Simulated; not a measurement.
Computed results, one entry a study.

```json
{"subject": "Beyond Born charges in GaP", "lattice_ang": [[0.0, 2.6939, 2.6939], [2.6939, 0.0, 2.6939], [2.6939, 2.6939, 0.0]], "atoms": [["Ga", 0.0, 1.0, 1.0], ["P", 0.75, 0.75, 0.75]], "method": "DFT LDA, scalar-relativistic, plane waves, norm-conserving pseudopotentials", "program": "unnamed code", "settings_of_one_run": "cutoff 1088.46 eV, 8×8×8 k-mesh, fixed occupations, PAW set nc", "cost": "3 runs, 31 min in all on 4 threads of Intel Xeon at 2.50GHz (Skylake/Cascade Lake), shared host (the runs of this entry)", "results": {"largest_quadrupole_component_8x8x8_mesh": "7.54 e·Å", "largest_clamped_ion_piezoelectric_component": "0.790 C/m²"}}
```

[Launcher and loader lines and one remark on files are left out of these logs.]

[Logs are printed without paths, hosts, clocks, repeated set-up lines and the standing remarks that a program may print on its own settings, such as how far it seeks lower states.]

[Hosts, paths, dates, database ids (printed as entryN), source tags and the programs' standing remarks are cut or masked in the printed files.]
